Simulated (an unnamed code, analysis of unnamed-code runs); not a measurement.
**An added hole started on Fe in FePO4 (P6_422)**

The cell holds 72 atoms: 12 Fe, 12 P and 48 O. Its edges and angles: a = 10.686 Å, b = 10.686 Å, c = 11.770 Å, α = 90.0°, β = 90.0°, γ = 120.0°. It derives from FePO4 (space group P6_422). Nearest the centre at fractional (0.750, 0.375, 0.333): O53 at 1.80 Å, O44 at 2.05 Å, O72 at 2.26 Å, P40 at 2.32 Å, Fe38 at 2.35 Å, Fe57 at 2.40 Å, O50 at 2.63 Å, O43 at 2.94 Å. The cell carries charge +1.

- method: plane-wave PAW DFT, PBEsol+U; relaxation of all atoms of a supercell at fixed charge in a uniform background; PAW set soft_1 (and 2 further levels or steps)
- program: the unnamed code and analysis of the unnamed code runs 0.2.0
- settings of one run: cutoff 420 eV, 1×1×1 k-mesh, smearing width 0.01 eV, sites (56, 37), host order ferromagnetic, high spin, PAW set soft 1, cell from the host's, relaxed in a run of its own, Hubbard terms Fe d U_eff 4 eV
- cost: 2 runs, 4.3 min in all on 8 threads of Arm Neoverse V2, shared host (the runs of this entry)
- notes: The cell carries charge +1 in a uniform background. The run is spin-polarised, with a total moment of 59.00 μB a cell (absolute 59.13). One k-point samples the zone, so gaps and level spacings can miss the band edges.
- carrier trapped on the chosen site: no
- size of the moment change on that site: 0.01 μB

With PBEsol+U (4 eV) (Fe d 4.0 eV) the hole does not stay on the chosen Fe atom: it is spread over more than 30 atoms in effect, so no hop between such sites was computed. The magnetic order was assumed and need not be the ground state; parallel spins on neighbours help a carrier to spread. The search for lower electronic states was switched off. Another U, a hybrid or another start may give another answer.

[Hosts, paths, dates, database ids (printed as entryN), source tags and the programs' standing remarks are cut or masked in the printed files.]
